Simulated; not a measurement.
**How well the gap of H6PbCBr3N (Pm) can be computed**

Wanted: the gap of H6PbCBr3N (Pm) by functionals, hybrids and G0W0, carried to the basis limit, with what remains uncertain.

Calculated with an electronic-structure code; density functionals, hybrids, G0W0, plane waves, PAW.

## Step 1: Starting point

Symmetry: Pm, No. 6, monoclinic system. Conventional cell: a = 6.039 Å, b = 6.060 Å, c = 6.128 Å, α = 90.00°, β = 90.07°, γ = 90.00°. Nearest to H lie 1 N at 1.04 Å. H has 1 C at 1.09 Å nearest. Nearest to H lie 1 C at 1.10 Å. Nearest to Pb lie 6 Br at 2.98 to 3.11 Å. C has 3 H at 1.09 to 1.10 Å and 1 N at 1.49 Å nearest. Farther neighbours and most contacts between anions are not listed.

The cell and positions are those that the Materials Project relaxed with its own functionals (PBE, PBE+U or r2SCAN), kept fixed. At the settings of the band run the largest force is still 0.44 eV/Å. Spin-orbit coupling is left out unless a step names it. The default PAW set here is soft_2. Its files were made with PBE.

## Step 2: r2SCAN bands

Levels along a band path, at the cheap level, show where the edges lie and whether the meshes to come will hold them.

This step: DFT, r2SCAN, plane waves, PAW.

Input file input.yaml:

```yaml
crystal:
  lattice:
    - [6.038531, 0.0, 0.0]
    - [0.0, 6.05968, 0.0]
    - [-0.007679, 0.0, 6.128174]
  atoms:
    - { symbol: H, position: [0.218258, 0.862101, 0.96819] }
    - { symbol: H, position: [0.177786, 0.0, 0.198636] }
    - { symbol: H, position: [0.825095, 0.851944, 0.061619] }
    - { symbol: H, position: [0.869341, 0.0, 0.811715] }
    - { symbol: H, position: [0.825095, 0.148056, 0.061619] }
    - { symbol: H, position: [0.218258, 0.137899, 0.96819] }
    - { symbol: Pb, position: [0.475266, 0.5, 0.477994] }
    - { symbol: C, position: [0.897311, 0.0, 0.98852] }
    - { symbol: Br, position: [0.430028, 0.5, 0.972748] }
    - { symbol: Br, position: [0.434852, 0.0, 0.512708] }
    - { symbol: Br, position: [0.966538, 0.5, 0.440736] }
    - { symbol: "N", position: [0.140606, 0.0, 0.032465] }
kpoints:
  mp_grid: { grid: [4, 4, 4] }
  band_path:
    path:
      - [0.0, 0.0, 0.0]
      - [0.0, 0.5, 0.0]
      - [0.0, 0.5, 0.5]
      - [0.0, 0.0, 0.5]
      - [0.0, 0.0, 0.0]
      - [-0.5, 0.0, 0.5]
      - [-0.5, 0.5, 0.5]
      - [0.0, 0.5, 0.0]
      - [-0.5, 0.5, 0.0]
      - [-0.5, 0.0, 0.0]
      - [0.0, 0.0, 0.0]
    npoints: 10
hamiltonian:
  xc: r2scan
scf:
  occupations: { method: fermi_dirac, width: 0.02 }
  n_extra_bands: 8
output:
  eigenvalues: true
  forces: true
  stress: true
  write_density: true
  write_potential: true
  elf: true
  volumetric_format: npy
```

Run with:

```bash
> dft run input.yaml --threads 3 --pin off --max-ram 92160MiB --backend cuda --events-out ev --progress --plain --runs-dir out --devices 1 --max-vram 13GiB  # rebuilt from the run's record
```

Numbers of over 12 decimals in the logs are rounded to 6 here.

The log of the run:

```text
scf.n_extra_bands = 8 over 25 filled bands (N_el = 50.0): the run solves 33 bands
GPUs: using 1 of 1 available (devices: 1).
Engine: dft, x86_64-unknown-linux-gnu
Pseudopotentials: kind: paw
Pseudopotential: H, paw, valence charge 1, recommended cutoff 500 eV (meta_gga), H.paw
Pseudopotential: Pb, paw, valence charge 14, recommended cutoff 500 eV (meta_gga), Pb.paw
Pseudopotential: C, paw, valence charge 4, recommended cutoff 500 eV (meta_gga), C.paw
Pseudopotential: Br, paw, valence charge 7, recommended cutoff 500 eV (meta_gga), Br.paw
Pseudopotential: N, paw, valence charge 5, recommended cutoff 500 eV (meta_gga), N.paw
Functional definition: r2SCAN
  parameter k0 = 0.174
  parameter k1 = 0.065
  parameter a1 = 4.9479
  exchange = r2scan_x(k0 = k0, k1 = k1, a1 = a1)
  correlation = r2scan_c
device memory: the entry about to start is reckoned to put 3.8 GiB on a device that reports 58.7 GiB free (of which the cap on the GPU budget leaves the run 13.0 GiB)
GPU FFT provider: cuFFT
GPU libraries: cuBLAS 13.8.2, cuFFT 12.4.0, cuSOLVER 12.3.4
Crystal: 12 atoms, lattice volume = 224.239 Å³
Basis set: ecut = 500 eV, 5671 PW (Γ), exchange–correlation on 180×180×180 points (64 copies of the dense FFT grid, shifted against one another)
Bands: 33, of which v1, the nominal top of the filled ones, is band 25 counted from 1 (24 counted from 0)
Symmetry: 2 space group operations
Space group: Pm (ITA 6), of the structure as read, at distance tolerance 6.1e-5 Å
k-points: 30 of 64 (time reversal used)
Non-local potential: H, projectors of the file, l = 0: 2, l = 1: 1
Non-local potential: Pb, projectors of the file, l = 0: 2, l = 1: 2, l = 2: 2, l = 3: 2
Non-local potential: C, projectors of the file, l = 0: 2, l = 1: 2, l = 2: 1
Non-local potential: Br, projectors of the file, l = 0: 2, l = 1: 2, l = 2: 2
Non-local potential: N, projectors of the file, l = 0: 2, l = 1: 2, l = 2: 1
PAW form: soft (Blöchl's): semilocal exchange-correlation on the pseudo side does not see the compensation charge
PAW frozen core: Pb, regenerated for the run's functional (the file was generated under x = pbe(κ = 0.804, μ = 0.219515), c = pbe(β = 0.066725))
PAW frozen core: C, regenerated for the run's functional (the file was generated under x = pbe(κ = 0.804, μ = 0.219515), c = pbe(β = 0.066725))
PAW frozen core: Br, regenerated for the run's functional (the file was generated under x = pbe(κ = 0.804, μ = 0.219515), c = pbe(β = 0.066725))
PAW frozen core: N, regenerated for the run's functional (the file was generated under x = pbe(κ = 0.804, μ = 0.219515), c = pbe(β = 0.066725))
PAW one-centre angular grid: H, 302 points (default); XC on 160 Gauss nodes
PAW one-centre angular grid: Pb, 590 points (default); XC on 160 Gauss nodes
PAW one-centre angular grid: C, 302 points (default); XC on 239 of its mesh's 2573 points in the sphere
PAW one-centre angular grid: Br, 302 points (default); XC on 160 Gauss nodes
PAW one-centre angular grid: N, 302 points (default); XC on 160 Gauss nodes
Initial density: superposition of atomic densities (neutral atoms: chi_scale 0, normalization atom), corrected by the library's trained network
Initial wavefunctions: pseudopotential atomic-orbital guess
GPU buffer pool allocated for 91125 grid points (all kernels)
GPU transforms: local potential and band sums: pruned to the plane-wave sphere, on 45×45×45
Functional: x = r2scan, c = r2scan; τ floored in thin density (d = 2e-4 eV/Å³)
SCF iter   1: F=—  HF=-21038.543666 eV  |F-HF|=—  |Δ(HF+E_count)|=         —  Δρ=4.00e-3  dr2=4.14e-2  dr2_τ=4.45e-1  ethr=1.77e-3  ⟨swp⟩=9.4  Hψ=5813  notcnv=0  defer=5
preconditioner: auto → Resta (q_TF=auto, 2.125 Å⁻¹)  ε∞=2.5  [insulator: Δε(μ)=2.513 eV  Ē_g=14.132 eV  σ=0.020 eV  W_gap=1.00  n_scr=32 (ndim 8)  ℏωp=17.2 eV  f_vac=0.110  D(μ)=0.00/eV (n_scr^D=0)  ε∞_Penn≈2.5]
SCF iter   2: F=—  HF=-21038.359245 eV  |F-HF|=—  |Δ(HF+E_count)|=   1.84e-1  Δρ=2.05e-3  dr2=9.64e-3  dr2_τ=3.53e-4  ethr=8.28e-5  ⟨swp⟩=3.0  Hψ=2145  notcnv=0  defer=120
SCF iter   3: F=—  HF=-21038.356502 eV  |F-HF|=—  |Δ(HF+E_count)|=   2.74e-3  Δρ=4.77e-4  dr2=5.65e-4  dr2_τ=6.49e-5  ethr=1.93e-5  ⟨swp⟩=2.8  Hψ=1503  notcnv=0  defer=120
SCF iter   4: F=—  HF=-21038.356517 eV  |F-HF|=—  |Δ(HF+E_count)|=   1.41e-5  Δρ=1.37e-4  dr2=5.95e-5  dr2_τ=1.03e-5  ethr=1.13e-6  ⟨swp⟩=2.0  Hψ=1386  notcnv=0  defer=120
SCF iter   5: F=—  HF=-21038.356543 eV  |F-HF|=—  |Δ(HF+E_count)|=   2.62e-5  Δρ=4.01e-5  dr2=4.54e-6  dr2_τ=2.18e-7  ethr=1.19e-7  ⟨swp⟩=2.0  Hψ=1470  notcnv=0  defer=120
SCF iter   6: F=—  HF=-21038.356547 eV  |F-HF|=—  |Δ(HF+E_count)|=   3.88e-6  Δρ=1.47e-5  dr2=5.73e-7  dr2_τ=5.25e-8  ethr=9.08e-9  ⟨swp⟩=2.0  Hψ=1620  notcnv=0  defer=120
SCF iter   7: F=—  HF=-21038.356547 eV  |F-HF|=—  |Δ(HF+E_count)|=   1.65e-7  Δρ=7.08e-6  dr2=1.10e-7  dr2_τ=1.63e-8  ethr=2.00e-10  ⟨swp⟩=18.1  Hψ=9271  notcnv=0
SCF iter   8: F=-21038.356547 eV  HF=-21038.356547 eV  |F-HF|=7.04e-9  |Δ(HF+E_count)|=   1.32e-8  Δρ=1.40e-6  dr2=4.78e-9  dr2_τ=3.09e-10  ethr=2.00e-10  ⟨swp⟩=10.9  Hψ=7303  notcnv=0
SCF 1 converged in 8 iterations: F = -21038.356547 eV  dr2 = 4.78e-9
[...]
device memory: the entry about to start is reckoned to put 2.7 GiB on a device that reports 58.7 GiB free (of which the cap on the GPU budget leaves the run 13.0 GiB)
NSCF: frozen V_eff on 101 k-points
SCF converged after 8 iterations
Free energy (F): -21038.356547 eV
Harris-Foulkes:  -21038.356547 eV  (|F-HF|=7.04e-9)
Internal energy: -21038.356547 eV  (E = F + TS)
E sigma→0 (E₀):  -21038.356547 eV
Fermi energy:    2.545923 eV
--- Per-component energies (eV) ---
  E_band       = -374.304064
  E_kinetic    = 990.597394
  E_local      = -3158.601182  (includes V_loc(G=0)·N_el)
  E_nonlocal   = 642.314356
  E_hartree    = 1112.355077
  E_xc         = -1120.133924
  E_vxc        = -714.037138  (∫ρ·V_xc dr)
  E_paw        = -17474.605776  (= ΣΔE_a)
  E_vpaw       = -400.926588  (= ΣTr[D̂ρ^β])
  E_aug_tail   = -0.002800  (compensation charges beyond the density's cutoff)
  E_vtau       = 41.642195  (kinetic-family band-sum trace: ∫τ·v_τ [+ j·A + Jᵃ·Aᵃ] dr)
  E_ewald      = -2030.716275
  E_core_change = 0.436583  (= ΣΔE_core)
  E_smearing   = -0.000000  (= −TS)
  E_closure    = -0.000000  (closes the sum)
  Σ components = -21038.356547   (vs F -21038.356547, Δ=0.00e0)
--- Forces (eV/Å), atoms counted from 1 ---
  atom   1  H     -0.18726081     0.20733809     0.10317004
  atom   2  H     -0.16353694    -0.00000000    -0.41115073
  atom   3  H      0.14659897     0.18755382    -0.09758515
  atom   4  H      0.12396696     0.00000000     0.31623539
  atom   5  H      0.14659897    -0.18755382    -0.09758515
  atom   6  H     -0.18726081    -0.20733809     0.10317004
  atom   7  Pb     0.00270635     0.00000000     0.04814099
  atom   8  C     -0.15271288     0.00000000    -0.09761836
  atom   9  Br     0.00499465     0.00000000    -0.01685768
  atom  10  Br    -0.00991843    -0.00000000    -0.03456559
  atom  11  Br    -0.03572867    -0.00000000     0.00346539
  atom  12  N      0.31154936    -0.00000000     0.18119100
  max |Σ_I F_I| component: 1.02e-5 eV/Å
--- Stress (GPa, compression-positive) ---
       -1.075138       0.000000       0.014532
        0.000000      -1.251900       0.000000
        0.014536       0.000000      -1.383225
  P = ⅓ Tr σ = -1.2368 GPa (-12.368 kbar)
--- Band table (eV; the first three rows and the last of 30) ---
  k-point 0: bands = [... 21 lower, -0.2631, -0.1562, 0.1412, 0.1621, 5.8154, 6.9494, 7.0518, 7.5115, ... 4 higher]
  k-point 1: bands = [... 21 lower, -0.2960, -0.1306, 0.1365, 0.1542, 5.7443, 6.2714, 6.9531, 7.4616, ... 4 higher]
  k-point 2: bands = [... 21 lower, -0.1513, -0.1041, 0.1310, 0.2352, 4.5083, 6.8841, 7.0155, 7.2103, ... 4 higher]
  k-point 29: bands = [... 21 lower, -0.0635, 0.3655, 0.3668, 1.3199, 3.7785, 3.7974, 4.0092, 7.0501, ... 4 higher]
```

Wall time 9.7 s (1 × NVIDIA H100 80GB HBM3 (shared by 6 runs) with 3 threads of AMD EPYC 7R13 (Zen 3), shared host); peak memory 1.3 GiB.

Numbers from this step:

| Item | Value |
| --- | --- |
| pressure | -1.237 GPa |
| filled bands | 25 |
| gap | 2.452 eV |
| valence top at | E |
| conduction bottom at | k = (-0.500, 0.450, 0.500) |
| least direct gap | 2.459 eV |

The gap is indirect, with the least direct gap 0.006 eV higher.

The electronic bands at the labelled points (eV, zero at the top of the highest nominally filled band):

```
  point  band 22  band 23  band 24  band 25  band 26  band 27  band 28  band 29
      Γ    -1.58    -1.48    -1.18    -1.16     4.50     5.63     5.73     6.19
halfway    -1.57    -1.49    -1.21    -1.15     4.52     5.01     5.46     6.15
      Z    -1.46    -1.38    -1.19    -1.08     3.27     5.34     5.89     5.91
halfway    -1.57    -1.34    -1.26    -0.92     3.08     4.15     5.71     6.06
      D    -1.48    -1.38    -1.32    -0.63     2.85     2.90     5.61     6.13
halfway    -1.53    -1.44    -1.25    -0.94     2.99     4.29     5.72     6.03
      B    -1.47    -1.42    -1.19    -1.08     3.19     5.56     5.70     5.89
halfway    -1.62    -1.45    -1.18    -1.17     4.42     4.95     5.63     6.14
      Γ    -1.58    -1.48    -1.18    -1.16     4.50     5.63     5.73     6.19
halfway    -1.63    -1.34    -1.26    -1.07     4.07     4.82     5.35     5.45
      A    -1.62    -1.35    -0.95    -0.43     2.82     3.01     5.24     5.70
halfway    -1.48    -1.13    -0.95    -0.32     2.62     2.79     4.02     5.95
      E    -1.38    -0.95    -0.95     0.00     2.46     2.48     2.69     5.73
halfway    -1.53    -1.15    -1.14    -0.78     2.88     3.78     4.59     6.06
      Z    -1.46    -1.38    -1.19    -1.08     3.27     5.34     5.89     5.91
halfway    -1.54    -1.26    -1.13    -0.90     3.07     4.44     5.34     5.98
     C2    -1.64    -1.35    -0.95    -0.34     2.86     2.98     5.19     5.85
halfway    -1.58    -1.34    -1.09    -0.67     3.12     4.22     5.20     5.44
     Y2    -1.54    -1.32    -1.29    -0.78     3.32     4.74     5.44     5.53
halfway    -1.57    -1.37    -1.25    -1.21     4.55     4.96     5.56     5.57
      Γ    -1.58    -1.48    -1.18    -1.16     4.50     5.63     5.73     6.19
```

Valence density in the ac plane at fractional y = 0.000, with atoms of H and C and Br and N within 0.2 Å of it. It is the smooth field of the valence electrons, not physical close to the nuclei.

Values in e/Å³, 9 rows by 16 columns, each cell a mean:
```
0.9 1.1 1.4 1.1 0.4 0.1 0.0 0.0 0.0 0.0 0.0 0.1 0.4 1.2 1.9 1.3
0.2 0.1 0.1 0.1 0.1 0.0 0.0 0.0 0.0 0.0 0.0 0.1 0.3 1.1 1.6 0.6
0.0 0.0 0.0 0.0 0.1 0.2 0.4 0.4 0.3 0.1 0.1 0.0 0.1 0.2 0.2 0.1
0.0 0.0 0.0 0.1 0.4 0.9 1.0 0.9 1.0 0.6 0.2 0.1 0.0 0.0 0.0 0.0
0.0 0.0 0.0 0.2 0.5 1.1 0.7 0.5 1.0 0.8 0.3 0.1 0.0 0.0 0.0 0.0
0.0 0.0 0.0 0.1 0.2 0.5 0.8 0.8 0.6 0.3 0.1 0.0 0.0 0.0 0.0 0.0
0.0 0.1 0.4 0.5 0.2 0.1 0.1 0.1 0.1 0.1 0.0 0.0 0.0 0.0 0.0 0.0
0.4 1.0 2.1 1.7 0.5 0.1 0.0 0.0 0.0 0.0 0.0 0.1 0.1 0.3 0.3 0.3
1.5 2.8 3.5 2.6 0.8 0.2 0.0 0.0 0.0 0.0 0.0 0.1 0.5 1.2 1.5 1.3
```
Columns run along a (6.0 Å), rows up along c (6.1 Å). Atoms in or near the plane, at fractional coordinates: H at (0.18, 0.20), H at (0.87, 0.81), C at (0.90, 0.99), Br at (0.43, 0.51), N at (0.14, 0.03).

Electrostatic potential energy in the ac plane at fractional y = 0.000, with atoms of H and C and Br and N within 0.2 Å of it. With pseudopotentials it is smooth inside the atoms' cores, unlike the true potential.

Ten even steps from '_' (-68 eV) to '@' (7 eV), each cell a mean:
```
##**==++%%@@@@@@@@@@@@@@@@##--__::
%%%%%%%%@@@@@@@@@@@@@@@@@@%%**++**
@@@@@@@@@@@@@@@@@@@@@@@@@@%%++==%%
@@@@@@@@@@@@@@@@@@@@@@@@@@@@++++%%
@@@@@@@@@@@@@@@@@@@@@@@@@@@@@@@@@@
@@@@@@@@@@@@%%##%%@@@@@@@@@@@@@@@@
@@@@@@@@@@##--..::**@@@@@@@@@@@@@@
@@@@@@@@@@++______--%%@@@@@@@@@@@@
@@@@@@@@@@++______--%%@@@@@@@@@@@@
@@@@@@@@@@##--..::**@@@@@@@@@@@@@@
@@@@@@@@@@@@%%####@@@@@@@@@@@@@@@@
@@@@@@@@@@@@@@@@@@@@@@@@@@@@@@@@@@
@@@@##++%%@@@@@@@@@@@@@@@@@@@@@@@@
@@%%++--##@@@@@@@@@@@@@@@@@@@@@@@@
%%##++++%%@@@@@@@@@@@@@@@@@@@@%%%%
##--..::##@@@@@@@@@@@@@@@@%%**==**
**::__..**@@@@@@@@@@@@@@@@##::__..
```
Columns run along a (6.0 Å; values clipped at the 3rd and 97th percentile), rows up along c (6.1 Å). Atoms in or near the plane, at fractional coordinates: H at (0.18, 0.20), H at (0.87, 0.81), C at (0.90, 0.99), Br at (0.43, 0.51), N at (0.14, 0.03).

## Step 3: LDA

A second semilocal functional shows how much of the gap hangs on that choice alone.

This step: DFT, LDA, plane waves, PAW.

input.yaml, as its differences from that of step 2:

```diff
@@ -26,14 +26,12 @@
       - [0.0, 0.0, 0.5]
-      - [0.0, 0.0, 0.0]
       - [-0.5, 0.0, 0.5]
       - [-0.5, 0.5, 0.5]
-      - [0.0, 0.5, 0.0]
       - [-0.5, 0.5, 0.0]
       - [-0.5, 0.0, 0.0]
-      - [0.0, 0.0, 0.0]
-    npoints: 10
+      - [-0.5, 0.45, 0.5]
+    npoints: 1
 hamiltonian:
-  xc: r2scan
+  xc: lda
 scf:
-  occupations: { method: fermi_dirac, width: 0.02 }
+  occupations: { method: fixed }
   n_extra_bands: 8
@@ -43,5 +41 @@
   stress: true
-  write_density: true
-  write_potential: true
-  elf: true
-  volumetric_format: npy
```

The log of the run:

```text
[...]
GPUs: using 1 of 1 available (devices: 1).
[...]
GPU FFT provider: cuFFT
GPU libraries: cuBLAS 13.8.2, cuFFT 12.4.0, cuSOLVER 12.3.4
Crystal: 12 atoms, lattice volume = 224.239 Å³
Basis set: ecut = 420 eV, 4385 PW (Γ)
Bands: 33, of which v1, the nominal top of the filled ones, is band 25 counted from 1 (24 counted from 0)
Symmetry: 2 space group operations
[...]
k-point 0: bands = [... 21 lower, -0.1623, -0.0530, 0.2442, 0.2627, 5.0986, 6.3359, 6.4304, 6.8055, ... 4 higher]
  k-point 1: bands = [... 21 lower, -0.2068, -0.0243, 0.2384, 0.2421, 5.1417, 5.5818, 6.3487, 6.8334, ... 4 higher]
  k-point 2: bands = [... 21 lower, -0.0815, 0.0040, 0.2317, 0.2821, 3.9406, 6.2912, 6.3124, 6.5137, ... 4 higher]
  k-point 29: bands = [... 21 lower, 0.0376, 0.4683, 0.4714, 1.2472, 3.1877, 3.2004, 3.4103, 6.3759, ... 4 higher]
[key lines of the parts left out:]
SCF converged after 7 iterations
Free energy (F): -20400.100151 eV
Fermi energy:    1.247231 eV
P = ⅓ Tr σ = -2.2786 GPa (-22.786 kbar)
```

Elapsed: 6.8 s, on 1 × NVIDIA H100 80GB HBM3 (shared by 6 runs) with 3 threads; peak memory 0.93 GiB; 7 s of CPU time.

Numbers from this step:

- pressure: -2.279 GPa
- gap: 1.934 eV
- valence top at: E
- conduction bottom at: k = (-0.500, 0.450, 0.500)
- least direct gap: 1.940 eV

The gap stands −0.52 eV against r2SCAN.

## Step 4: r2SCAN+SOC

Spin-orbit coupling can split or shift the edges; a non-collinear run measures by how much.

This step: DFT, r2SCAN with spin-orbit coupling, plane waves, PAW.

input.yaml, as its differences from that of step 3:

```diff
@@ -33,6 +33,9 @@
 hamiltonian:
-  xc: lda
+  xc: r2scan
 scf:
   occupations: { method: fixed }
-  n_extra_bands: 8
+  n_extra_bands: 16
+magnetization:
+  noncollinear: true
+  spin_orbit: true
 output:
```

The log of the run:

```text
[...]
GPUs: using 1 of 1 available (devices: 1).
[...]
non-collinear run that drives no moment, with spin-orbit: no starting moment large enough to seed its density (crystal.atoms[].spin), no starting occupations that ask for one, no magnetisation constraint and no magnetic field, so the semilocal B_xc is pinned to zero
[...]
k-point 0: bands = [... 46 lower, 0.0709, 0.0709, 0.2717, 0.2717, 5.7704, 5.7704, 6.0056, 6.0056, ... 12 higher]
  k-point 1: bands = [... 46 lower, 0.0470, 0.0972, 0.2500, 0.2641, 5.1486, 5.3125, 6.1877, 6.2675, ... 12 higher]
  k-point 2: bands = [... 46 lower, 0.1658, 0.1658, 0.2786, 0.2786, 4.1715, 4.1715, 6.6655, 6.6655, ... 12 higher]
  k-point 29: bands = [... 46 lower, 0.4590, 0.4590, 1.3695, 1.3695, 2.6457, 2.6457, 4.2730, 4.2730, ... 12 higher]
[key lines of the parts left out:]
SCF converged after 9 iterations
Magnetization: |M| = 0.0000 μB,  M = (+0.0000, +0.0000, +0.0000) μB
Free energy (F): -20994.397950 eV
Fermi energy:    1.369510 eV
P = ⅓ Tr σ = -1.2802 GPa (-12.802 kbar)
```

Wall time 12 s (1 × NVIDIA H100 80GB HBM3 (shared by 6 runs) with 3 threads); peak memory 1.4 GiB.

This step gave:

* pressure: -1.280 GPa
* gap: 1.237 eV
* valence top at: E
* conduction bottom at: k = (-0.500, 0.450, 0.500)
* least direct gap: 1.246 eV

The gap stands −1.22 eV against r2SCAN.

## Step 5: HSE06

The screened hybrid is the usual rung above semilocal functionals: a quarter of exact exchange, cut off beyond a few ångström.

This step: DFT, HSE06, plane waves, PAW.

input.yaml, as its differences from that of step 4:

```diff
@@ -33,12 +33,7 @@
 hamiltonian:
-  xc: r2scan
+  xc: hse06
 scf:
   occupations: { method: fixed }
-  n_extra_bands: 16
-magnetization:
-  noncollinear: true
-  spin_orbit: true
+  n_extra_bands: 8
 output:
   eigenvalues: true
-  forces: true
-  stress: true
```

The log of the run:

```text
[...]
GPUs: using 1 of 1 available (devices: 1).
[...]
davidson cushion auto → on  (no smearing: the cushion is to keep the highest requested band from converging to the state above it; pin scf.eigensolver.cushion to override)
[...]
GPU FFT provider: cuFFT
GPU libraries: cuBLAS 13.8.2, cuFFT 12.4.0, cuSOLVER 12.3.4
Crystal: 12 atoms, lattice volume = 224.239 Å³
Basis set: ecut = 420 eV, 4385 PW (Γ)
[...]
Fermi energy:    1.147347 eV
[...]
--- Band table (eV; the first three rows and the last of 30) ---
  k-point 0: bands = [... 21 lower, -0.7282, -0.6053, -0.3087, -0.2878, 6.0331, 7.2244, 7.3110, 7.7301, ... 4 higher]
  k-point 1: bands = [... 21 lower, -0.7438, -0.5863, -0.3130, -0.2742, 5.9553, 6.5022, 7.2256, 7.7519, ... 4 higher]
  k-point 2: bands = [... 21 lower, -0.5978, -0.5606, -0.3182, -0.0894, 4.6494, 7.1652, 7.2513, 7.4793, ... 4 higher]
  k-point 29: bands = [... 21 lower, -0.5144, -0.0795, -0.0788, 1.1473, 3.8894, 3.9046, 4.1129, 7.3030, ... 4 higher]
[key lines of the parts left out:]
Free energy (F): -21001.890314 eV
```

The job ended after 41 s (1 × NVIDIA H100 80GB HBM3 (shared by 6 runs) with 3 threads; peak memory 1.8 GiB; 80 s of CPU time).

Numbers from this step:

| Quantity | Value |
| --- | --- |
| gap | 2.735 eV |
| valence top at | E |
| conduction bottom at | k = (-0.500, 0.450, 0.500) |
| least direct gap | 2.742 eV |

The gap stands +0.28 eV against r2SCAN.

[end of part 1 of 3]

[Paths, hosts, dates, memory and timing lines, banners, echoed tables and standing remarks are left out of the program output.]

[Logs are printed without paths, hosts, clocks, repeated set-up lines and the standing remarks that a program may print on its own settings, such as how far it seeks lower states.]

[Runs of the session that timed out or met a known fault of the program may be left out.]

[Cells called generated may have been cut or substituted from an entry of the Crystallography Open Database or the Materials Project.]

[Hosts, paths, dates, database ids (printed as entryN), source tags and the programs' standing remarks are cut or masked in the printed files.]
